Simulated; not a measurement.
# Monolayer T-MgBr2, strain -1 %: surface electronic structure

Aim: the bands that angle-resolved photoemission would see on monolayer T-MgBr2, strain -1 %, and the vacuum level.

Program: an electronic-structure code. Level of theory: DFT, PBEsol, plane-wave PAW, scalar-relativistic; PAW set soft_1. Results are calculated unless marked as measured.

**1. Starting point**

The cell holds 3 atoms: 2 Br and 1 Mg. Cell: a = 3.772 Å, b = 3.772 Å, c = 18.130 Å, α = 90.0°, β = 90.0°, γ = 120.0°. It derives from MgBr2. How the cell was made: sheets cut from a layered crystal; 1 sheet; biaxial strain (%): -1. Regions: L1, 1 atom (1 Br); L2, 1 atom (1 Mg); L3, 1 atom (1 Br). Vacuum lies along c.

**2. Relaxing the atoms**

Levels and vacuum steps follow bond lengths, so the atoms are relaxed first. A dispersion term is on.

input.yaml reads:

```yaml
crystal:
  lattice:
    - [3.7719, 0.0, 0.0]
    - [-1.88595, 3.2665612201, 0.0]
    - [0.0, 0.0, 18.13]
  atoms:
    - { symbol: Br, position: [0.333333333, 0.666666667, 0.586321015] }
    - { symbol: Mg, position: [0.0, 0.0, 0.5] }
    - { symbol: Br, position: [0.666666667, 0.333333333, 0.413678985] }
kpoints:
  mp_grid: { grid: [6, 6, 1] }
scf:
  occupations: { method: fermi_dirac, width: 0.02 }
  n_extra_bands: 8
hamiltonian:
  xc: pbesol
  pseudopotentials: { kind: paw, paw: { folder: soft_1 }, xc_functional: pbe }
  dispersion: d3bj
output:
  forces: true
  write_potential: true
  volumetric_format: []
relax:
  f_tol: 0.03
  max_steps: 45
```

On the command line:

```
> dft run input.yaml --threads 4 --pin off --max-ram 11264MiB --backend cpu --events-out ev --progress --plain --runs-dir out
```

Numbers of over 12 decimals in the logs are rounded to 6 here.

The log of the run:

```text
scf.n_extra_bands = 8 over 12 filled bands (N_el = 24.0): the run solves 20 bands
Engine: dft, x86_64-unknown-linux-gnu
Pseudopotentials: kind: paw
Pseudopotential: Br, paw, valence charge 7, recommended cutoff 420 eV (normal), soft_1/Br.paw
Pseudopotential: Mg, paw, valence charge 10, recommended cutoff 420 eV (normal), soft_1/Mg.paw
Functional definition: PBEsol
  exchange = pbesol_x
  correlation = pbesol_c
Crystal: 3 atoms, lattice volume = 223.382 Å³
Basis set: ecut = 420 eV, 4393 PW (Γ), exchange–correlation on 54×54×250 points (8 copies of the dense FFT grid, shifted against one another)
Bands: 20, of which v1, the nominal top of the filled ones, is band 12 counted from 1 (11 counted from 0)
Symmetry: 12 space group operations
Space group: P-3m1 (ITA 164), of the structure as read, at distance tolerance 6.1e-5 Å
k-points: 7 of 36
Non-local potential: Br, projectors of the file, l = 0: 2, l = 1: 2, l = 2: 2
Non-local potential: Mg, projectors of the file, l = 0: 3, l = 1: 2, l = 2: 1
PAW form: soft (Blöchl's): semilocal exchange-correlation on the pseudo side does not see the compensation charge
PAW frozen core: Br, regenerated for the run's functional, and the local potential with it (the file was generated under x = pbe(κ = 0.804, μ = 0.219515), c = pbe(β = 0.066725))
PAW frozen core: Mg, regenerated for the run's functional, and the local potential with it (the file was generated under x = pbe(κ = 0.804, μ = 0.219515), c = pbe(β = 0.066725))
PAW one-centre angular grid: Br, 110 points (default); XC on 64 Gauss nodes
PAW one-centre angular grid: Mg, 110 points (default); XC on 64 Gauss nodes
Initial density: superposition of atomic densities (neutral atoms: chi_scale 0, normalization atom)
Initial wavefunctions: pseudopotential atomic-orbital guess
Functional: x = pbesol(κ = 0.804, μ = 0.123457), c = pbesol(β = 0.046)
iter 1 solved again at ethr=3.05e-3 eV; its pass at ethr=3.10e-3 eV (dr2=7.32e-1 eV) is discarded
SCF iter   1: F=—  HF=-7390.200855 eV  |F-HF|=—  |Δ(HF+E_count)|=         —  Δρ=1.35e-2  dr2=7.13e-1  ethr=3.05e-3  ⟨swp⟩=1.0  Hψ=1093  notcnv=0
preconditioner: auto → none  [insulator: Δε(μ)=5.033 eV  Ē_g=13.067 eV  σ=0.020 eV  W_gap=1.00  n_scr=10 (ndim 8)  ℏωp=9.9 eV  f_vac=0.622  D(μ)=0.00/eV (n_scr^D=0)  ε∞_Penn≈1.6]
SCF iter   2: F=—  HF=-7389.981443 eV  |F-HF|=—  |Δ(HF+E_count)|=   2.19e-1  Δρ=5.61e-3  dr2=7.41e-2  ethr=2.97e-3  ⟨swp⟩=2.7  Hψ=242  notcnv=0
SCF iter   3: F=—  HF=-7389.975986 eV  |F-HF|=—  |Δ(HF+E_count)|=   5.46e-3  Δρ=2.53e-3  dr2=2.13e-2  ethr=3.09e-4  ⟨swp⟩=2.0  Hψ=257  notcnv=0  defer=23
SCF iter   4: F=—  HF=-7389.973543 eV  |F-HF|=—  |Δ(HF+E_count)|=   2.44e-3  Δρ=1.00e-3  dr2=2.64e-3  ethr=8.87e-5  ⟨swp⟩=2.1  Hψ=187  notcnv=0  defer=24
SCF iter   5: F=—  HF=-7389.973414 eV  |F-HF|=—  |Δ(HF+E_count)|=   1.28e-4  Δρ=1.26e-4  dr2=2.13e-5  ethr=1.10e-5  ⟨swp⟩=2.1  Hψ=197  notcnv=0  defer=24
SCF iter   6: F=-7389.973432 eV  HF=-7389.973433 eV  |F-HF|=5.28e-8  |Δ(HF+E_count)|=   1.83e-5  Δρ=2.22e-5  dr2=8.72e-7  ethr=8.89e-8  ⟨swp⟩=12.0  Hψ=1049  notcnv=0
SCF 1 converged in 6 iterations: F = -7389.973432 eV  dr2 = 8.72e-7
  Residual-converged pass: ⟨swp⟩=1.0  Hψ=168  notcnv=0  max |occ|·‖R‖ = 6.9e-9 eV (tolerance 1.0e-8 eV)  dr2=8.72e-7  dr2_onsite=3.62e-8  max |Δocc| = 0.0e0
  greatest PAW one-centre occupation: 1.000 electrons in one spin orbital (limit 2), on the Mg atom at site 1 (counted from 0), in its partial waves of l = 0
relax step   1: F+E_penalty+E_count = -7389.97343245 eV  Δ(F+E_penalty+E_count) = +0.000e0 eV  max|allowed force component| = 2.976e-1 eV/Å  Δτ_max = 0.0000 Å  (6 SCF iters, dr2 threshold 2.25e-5 eV, accepted)
Initial density: handed on by an earlier stage of this run
Initial wavefunctions: those handed on with the density
iter 1 solved again at ethr=9.17e-5 eV; its pass at ethr=3.10e-3 eV (dr2=2.20e-2 eV) is discarded
SCF iter   1: F=—  HF=-7389.981468 eV  |F-HF|=—  |Δ(HF+E_count)|=         —  Δρ=2.03e-3  dr2=2.44e-2  ethr=9.17e-5  ⟨swp⟩=2.0  Hψ=676  notcnv=0  defer=23
preconditioner: auto → none  [insulator: Δε(μ)=4.991 eV  Ē_g=12.889 eV  σ=0.020 eV  W_gap=1.00  n_scr=10 (ndim 8)  ℏωp=9.9 eV  f_vac=0.641  D(μ)=0.00/eV (n_scr^D=0)  ε∞_Penn≈1.6]
SCF iter   2: F=—  HF=-7389.975833 eV  |F-HF|=—  |Δ(HF+E_count)|=   5.64e-3  Δρ=9.34e-4  dr2=5.59e-3  ethr=9.17e-5  ⟨swp⟩=3.1  Hψ=220  notcnv=0  defer=23
SCF iter   3: F=—  HF=-7389.974308 eV  |F-HF|=—  |Δ(HF+E_count)|=   1.52e-3  Δρ=4.59e-4  dr2=4.50e-4  ethr=2.33e-5  ⟨swp⟩=2.4  Hψ=189  notcnv=0  defer=23
SCF iter   4: F=—  HF=-7389.974187 eV  |F-HF|=—  |Δ(HF+E_count)|=   1.21e-4  Δρ=8.50e-5  dr2=1.15e-5  ethr=1.88e-6  ⟨swp⟩=2.6  Hψ=191  notcnv=0  defer=23
SCF iter   5: F=-7389.974190 eV  HF=-7389.974190 eV  |F-HF|=1.05e-7  |Δ(HF+E_count)|=   2.34e-6  Δρ=1.36e-5  dr2=3.40e-7  ethr=2.31e-8  ⟨swp⟩=11.7  Hψ=954  notcnv=0
SCF 2 converged in 5 iterations: F = -7389.974190 eV  dr2 = 3.40e-7
relax step   2: F+E_penalty+E_count = -7389.97418969 eV  Δ(F+E_penalty+E_count) = -7.572e-4 eV  max|allowed force component| = 3.057e-1 eV/Å  Δτ_max = 0.0978 Å  (5 SCF iters, dr2 threshold 5.54e-6 eV, accepted)
SCF iter   1: F=—  HF=-7389.989956 eV  |F-HF|=—  |Δ(HF+E_count)|=         —  Δρ=9.03e-4  dr2=4.75e-3  ethr=2.16e-4  ⟨swp⟩=4.3  Hψ=386  notcnv=0  defer=24
preconditioner: auto → none  [insulator: Δε(μ)=4.888 eV  Ē_g=12.788 eV  σ=0.020 eV  W_gap=1.00  n_scr=10 (ndim 8)  ℏωp=9.9 eV  f_vac=0.635  D(μ)=0.00/eV (n_scr^D=0)  ε∞_Penn≈1.6]
SCF iter   2: F=—  HF=-7389.988874 eV  |F-HF|=—  |Δ(HF+E_count)|=   1.08e-3  Δρ=4.34e-4  dr2=1.22e-3  ethr=1.98e-5  ⟨swp⟩=2.1  Hψ=256  notcnv=0  defer=24
SCF iter   3: F=—  HF=-7389.988546 eV  |F-HF|=—  |Δ(HF+E_count)|=   3.28e-4  Δρ=2.20e-4  dr2=1.10e-4  ethr=5.08e-6  ⟨swp⟩=2.0  Hψ=181  notcnv=0  defer=24
SCF iter   4: F=-7389.988518 eV  HF=-7389.988518 eV  |F-HF|=1.45e-7  |Δ(HF+E_count)|=   2.84e-5  Δρ=4.22e-5  dr2=2.63e-6  ethr=2.43e-8  ⟨swp⟩=11.0  Hψ=1026  notcnv=0
SCF 3 converged in 4 iterations: F = -7389.988518 eV  dr2 = 2.63e-6
relax step   3: F+E_penalty+E_count = -7389.98851773 eV  Δ(F+E_penalty+E_count) = -1.433e-2 eV  max|allowed force component| = 1.596e-2 eV/Å  Δτ_max = 0.0451 Å  (4 SCF iters, dr2 threshold 5.84e-6 eV, accepted)
iter 1 solved again at ethr=1.09e-8 eV; its pass at ethr=3.10e-3 eV (dr2=2.63e-6 eV) is discarded
SCF iter   1: F=—  HF=-7389.988525 eV  |F-HF|=—  |Δ(HF+E_count)|=         —  Δρ=4.22e-5  dr2=2.63e-6  ethr=1.09e-8  ⟨swp⟩=1.0  Hψ=448  notcnv=0  defer=24
preconditioner: auto → none  [insulator: Δε(μ)=4.875 eV  Ē_g=12.791 eV  σ=0.020 eV  W_gap=1.00  n_scr=10 (ndim 8)  ℏωp=9.9 eV  f_vac=0.635  D(μ)=0.00/eV (n_scr^D=0)  ε∞_Penn≈1.6]
SCF iter   2: F=—  HF=-7389.988518 eV  |F-HF|=—  |Δ(HF+E_count)|=   7.37e-6  Δρ=2.07e-5  dr2=6.14e-7  ethr=1.09e-8  ⟨swp⟩=1.0  Hψ=116  notcnv=0  defer=24
SCF iter   3: F=—  HF=-7389.988518 eV  |F-HF|=—  |Δ(HF+E_count)|=   1.06e-7  Δρ=4.15e-6  dr2=2.00e-7  ethr=2.56e-9  ⟨swp⟩=2.0  Hψ=151  notcnv=0  defer=24
SCF iter   4: F=-7389.988518 eV  HF=-7389.988518 eV  |F-HF|=1.11e-10  |Δ(HF+E_count)|=   5.57e-8  Δρ=1.08e-6  dr2=1.70e-9  ethr=4.17e-10  ⟨swp⟩=10.0  Hψ=763  notcnv=0
SCF 4 converged in 4 iterations: F = -7389.988518 eV  dr2 = 1.70e-9
relax step   4: F+E_penalty+E_count = -7389.98851786 eV  Δ(F+E_penalty+E_count) = -1.346e-7 eV  max|allowed force component| = 1.584e-2 eV/Å  Δτ_max = 0.0000 Å  (4 SCF iters, accepted)
NSCF: frozen V_eff on 7 k-points
the band table was solved once a step of the walk had ended and its energy, with any forces and stress, was formed, with the checks that follow a solve (1135 applications of the Hamiltonian). They found nothing against the state; the energy, forces and stress were not computed again (output.eigenvalues in the input reference)
SCF converged after 4 iterations
Free energy (F): -7389.988518 eV
Harris-Foulkes:  -7389.988518 eV  (|F-HF|=1.11e-10)
Internal energy: -7389.988518 eV  (E = F + TS)
E sigma→0 (E₀):  -7389.988518 eV
Fermi energy:    -1.331086 eV
--- Per-component energies (eV) ---
  E_band       = -553.212832
  E_kinetic    = 335.685363
  E_local      = -9450.826625  (includes V_loc(G=0)·N_el)
  E_nonlocal   = 299.582247
  E_hartree    = 4285.111047
  E_xc         = -417.305381
  E_vxc        = -253.682011  (∫ρ·V_xc dr)
  E_paw        = -4828.320866  (= ΣΔE_a)
  E_vpaw       = -54.193926  (= ΣTr[D̂ρ^β])
  E_aug_tail   = -0.000164  (compensation charges beyond the density's cutoff)
  E_ewald      = 2386.302853
  E_disp       = -0.460396  (pairwise vdW)
  E_core_change = 0.243404  (= ΣΔE_core)
  E_smearing   = -0.000000  (= −TS)
  E_closure    = -0.000000  (closes the sum)
  Σ components = -7389.988518   (vs F -7389.988518, Δ=0.00e0)
--- Forces (eV/Å), atoms counted from 1 ---
  atom   1  Br    -0.00000000    -0.00000000     0.01583792
  atom   2  Mg     0.00000000     0.00000000     0.00000000
  atom   3  Br    -0.00000000     0.00000000    -0.01583792
  max |Σ_I F_I| component: 3.70e-17 eV/Å
--- Band table (eV; the first three rows and the last of 7) ---
  k-point 0: bands = [... 8 lower, -4.1049, -4.1049, -3.7755, -3.7755, 1.0992, 2.2019, 3.3157, 3.3262, ... 4 higher]
  k-point 1: bands = [... 8 lower, -4.5789, -4.3561, -4.2545, -3.8834, 2.0002, 3.0330, 3.5447, 3.6790, ... 4 higher]
  k-point 2: bands = [... 8 lower, -5.2858, -4.7538, -4.3271, -4.1320, 2.1170, 2.9194, 3.6995, 4.5158, ... 4 higher]
  k-point 6: bands = [... 8 lower, -6.3078, -5.6881, -4.5414, -4.5414, 2.6304, 4.2176, 4.2176, 5.8576, ... 4 higher]
--- Relaxed structure (4 steps of the walk, 4 accepted, 0 SCFs on fresh bases) ---
  F+E_penalty+E_count = -7389.98851786 eV   max|allowed force component| = 1.584e-2 eV/Å
  atoms:
    - { symbol: Br, position: [0.333333, 0.666667, 0.583412] }
    - { symbol: Mg, position: [0, 0, 0.5] }
    - { symbol: Br, position: [0.666667, 0.333333, 0.416588] }
```

Run time: 13 s. Hardware: 4 threads of Intel Xeon at 2.50GHz (Skylake/Cascade Lake), shared host; peak memory 0.47 GiB.

The steps of the relaxation:

```
step  energy less that of the first step (eV)  largest force component (eV/Å)
   1                                   0.0000                          0.2976
   2                                  -0.0008                          0.3057
   3                                  -0.0151                          0.0160
   4                                  -0.0151                          0.0158
```

Forces are held to the 12 operations that the run works with; a distortion that breaks them can't arise in this run.

The atoms that moved most (Å):

```
atom     dx     dy      dz  length
 Br1  0.000  0.000  -0.053   0.053
 Br3  0.000  0.000   0.053   0.053
```

The relaxed structure:

```xyz
3
Lattice="3.7719 0.0000 0.0000 -1.8859 3.2666 0.0000 0.0000 0.0000 18.1300" Properties=species:S:1:pos:R:3
Br    0.0000    2.1777   10.5773
Mg    0.0000    0.0000    9.0650
Br    1.8859    1.0889    7.5527
```

This step gave:

- free energy: -7389.9885 eV
- Fermi energy: -1.331 eV
- symmetry operations: 12
- gap on the k-mesh: 4.875 eV
- ionisation potential, upper face: 7.273 eV
- upper vacuum level less the lowest empty level (Kohn–Sham affinity): 2.398 eV
- ionisation potential, lower face: 7.273 eV

The relaxation ends 5.0 meV an atom lower, with a largest force component of 0.016 eV/Å.

**3. Bands by layer**

The main run: bands along the zone's path, the projected DOS and the planar potential.

input.yaml reads:

```yaml
crystal:
  lattice:
    - [3.7718999997, 0.0, 0.0]
    - [-1.8859499999, 3.2665612203, 0.0]
    - [0.0, 0.0, 18.13]
  atoms:
    - { symbol: Br, position: [0.3333333333, 0.6666666667, 0.5834122467] }
    - { symbol: Mg, position: [0.0, 0.0, 0.5] }
    - { symbol: Br, position: [0.6666666667, 0.3333333333, 0.4165877533] }
kpoints:
  mp_grid: { grid: [12, 12, 1] }
scf:
  occupations: { method: fermi_dirac, width: 0.02 }
  n_extra_bands: 8
hamiltonian:
  xc: pbesol
  pseudopotentials: { kind: paw, paw: { folder: soft_1 }, xc_functional: pbe }
output:
  forces: true
  write_potential: true
  volumetric_format: []
  dos:
    projected: true
    de: 0.05
    e_range: [-30, 12]
    method: { smearing: { sigma: 0.12, scheme: gaussian } }
  eigenstates:
    kpoints:
      - [0.33333333, 0.33333333, 0.0]
      - [0.31666667, 0.31666667, 0.0]
      - [0.3, 0.3, 0.0]
      - [0.28333333, 0.28333333, 0.0]
      - [0.26666667, 0.26666667, 0.0]
      - [0.25, 0.25, 0.0]
      # [... 40 more points ...]
      - [0.36666667, 0.26666667, 0.0]
      - [0.35, 0.3, 0.0]
    e_range: [-8.0, 6.0]
    unfold:
      supercell_matrix: [[1, 0, 0], [0, 1, 0], [0, 0, 1]]
      layers:
        axis: 3
        edges: [0.195959, 0.437441, 0.466906, 0.533094, 0.562559, 0.804041]
```

The log of the run:

```text
[...]
Crystal: 3 atoms, lattice volume = 223.382 Å³
Basis set: ecut = 420 eV, 4393 PW (Γ), exchange–correlation on 54×54×250 points (8 copies of the dense FFT grid, shifted against one another)
Bands: 20, of which v1, the nominal top of the filled ones, is band 12 counted from 1 (11 counted from 0)
Symmetry: 12 space group operations
[...]
k-points: 19 of 144
[...]
SCF iter   7: F=-7389.528746 eV  HF=-7389.528746 eV  |F-HF|=5.32e-9  |Δ(HF+E_count)|=   3.12e-7  Δρ=2.96e-6  dr2=1.17e-8  ethr=4.17e-10  ⟨swp⟩=16.6  Hψ=3318  notcnv=0
SCF 1 converged in 7 iterations: F = -7389.528746 eV  dr2 = 1.17e-8
[...]
NSCF: frozen V_eff on 48 k-points
SCF converged after 7 iterations
Free energy (F): -7389.528746 eV
[...]
Internal energy: -7389.528746 eV  (E = F + TS)
E sigma→0 (E₀):  -7389.528746 eV
Fermi energy:    -1.325426 eV
[...]
--- Forces (eV/Å), atoms counted from 1 ---
  atom   1  Br    -0.00000000     0.00000000     0.05049960
  atom   2  Mg     0.00000000    -0.00000000     0.00000000
  atom   3  Br     0.00000000    -0.00000000    -0.05049960
  max |Σ_I F_I| component: 1.85e-17 eV/Å
--- Band table (eV; the first three rows and the last of 19) ---
  k-point 0: bands = [... 8 lower, -4.1054, -4.1054, -3.7760, -3.7760, 1.0989, 2.2016, 3.3156, 3.3261, ... 4 higher]
  k-point 1: bands = [... 8 lower, -4.2251, -4.1787, -4.0203, -3.8016, 1.3884, 2.5087, 3.3948, 3.4039, ... 4 higher]
  k-point 2: bands = [... 8 lower, -4.5794, -4.3565, -4.2549, -3.8838, 1.9999, 3.0327, 3.5446, 3.6788, ... 4 higher]
  k-point 18: bands = [... 8 lower, -6.3081, -5.6885, -4.5418, -4.5418, 2.6302, 4.2173, 4.2173, 5.8573, ... 4 higher]
```

Run time: 13 s. Hardware: 4 threads; peak memory 0.53 GiB.

Reading the cycles: dr2 is the Hartree energy of the density residual (eV), the measure of convergence; HF is the Harris–Foulkes estimate of the energy, which meets the free energy F at convergence.

This step gave:

```
free energy                                    : -7389.5287 eV
Fermi energy                                   : -1.325 eV
zero of energy                                 : valence-band maximum
share of occupied states in no projected shell : 0.0116 of the occupied states in the window
```

A(k,E), total over k along the path and E. Zero: valence-band maximum.

Ten even steps from '0' (0.01 eV⁻¹) to '9' (4.58 eV⁻¹), each cell a mean:
```
000011223445554333222344430000
333222231132113212321111101233
000000002201220121123211122000
000000000122112100000022100000
000000000001210000000000000000
000000000000000000000000000000
000000000000000000000000000000
000000000000000000000000000000
000000000000000000000000000000
000000000000000000000000000000
000000000000000000000000000000
000000000000000000000000000000
000000001246664321100000000000
333334688899999977666555553333
333466324531113444444455533333
123323343000000022233322355321
433333310000000001310000001334
654332222211111222233322223346
222221000112221100023333333322
000000000000000000000001100000
000000000000000000000000000000
000000000000000000000000000000
```
Columns: k along the path (Å⁻¹) from 0 to 2.63; rows upwards: E (eV) from -5.25 to 7.17.

A(k,E), top over k along the path and E. Zero: valence-band maximum.

Ten even steps from '_' (0.00 eV⁻¹) to '@' (1.59 eV⁻¹), each cell a mean:
```
__________....::------======------::::::::::------::________
....::........::....::......::....::::..........______......
________________..::__..::..__..::..__..::..____......______
____________________::......::..____________......__________
______________________......________________________________
____________________________________________________________
____________________________________________________________
____________________________________________________________
____________________________________________________________
____________________________________________________________
____________________________________________________________
____________________________________________________________
________________..--==**##**==--::::..______________________
::::------==**%%%%%%@@@@@@@@@@@@##********++++++++==------::
------==****--::====--......::--======----====++==----------
::----::::::--==--______________::::::----::::::::====----::
--------::----..__________________..::..____________..------
++==------::::::........__........::::::--::::::::::::--==++
..::::::....________............______..::::--------::::::..
____________________________________________________________
____________________________________________________________
____________________________________________________________
```
Columns: k along the path (Å⁻¹) from 0 to 2.63; rows upwards: E (eV) from -5.25 to 7.17.

(Continued in part 2 of 3.)

[Logs are printed without paths, hosts, clocks, repeated set-up lines and the standing remarks that a program may print on its own settings, such as how far it seeks lower states.]

[Hosts, paths, dates, database ids (printed as entryN), source tags and the programs' standing remarks are cut or masked in the printed files.]

[Maps of the electrostatic potential energy from the program leave out the sawtooth potential of an applied field or a dipole correction, so their vacuum need not be flat; work functions include it.]
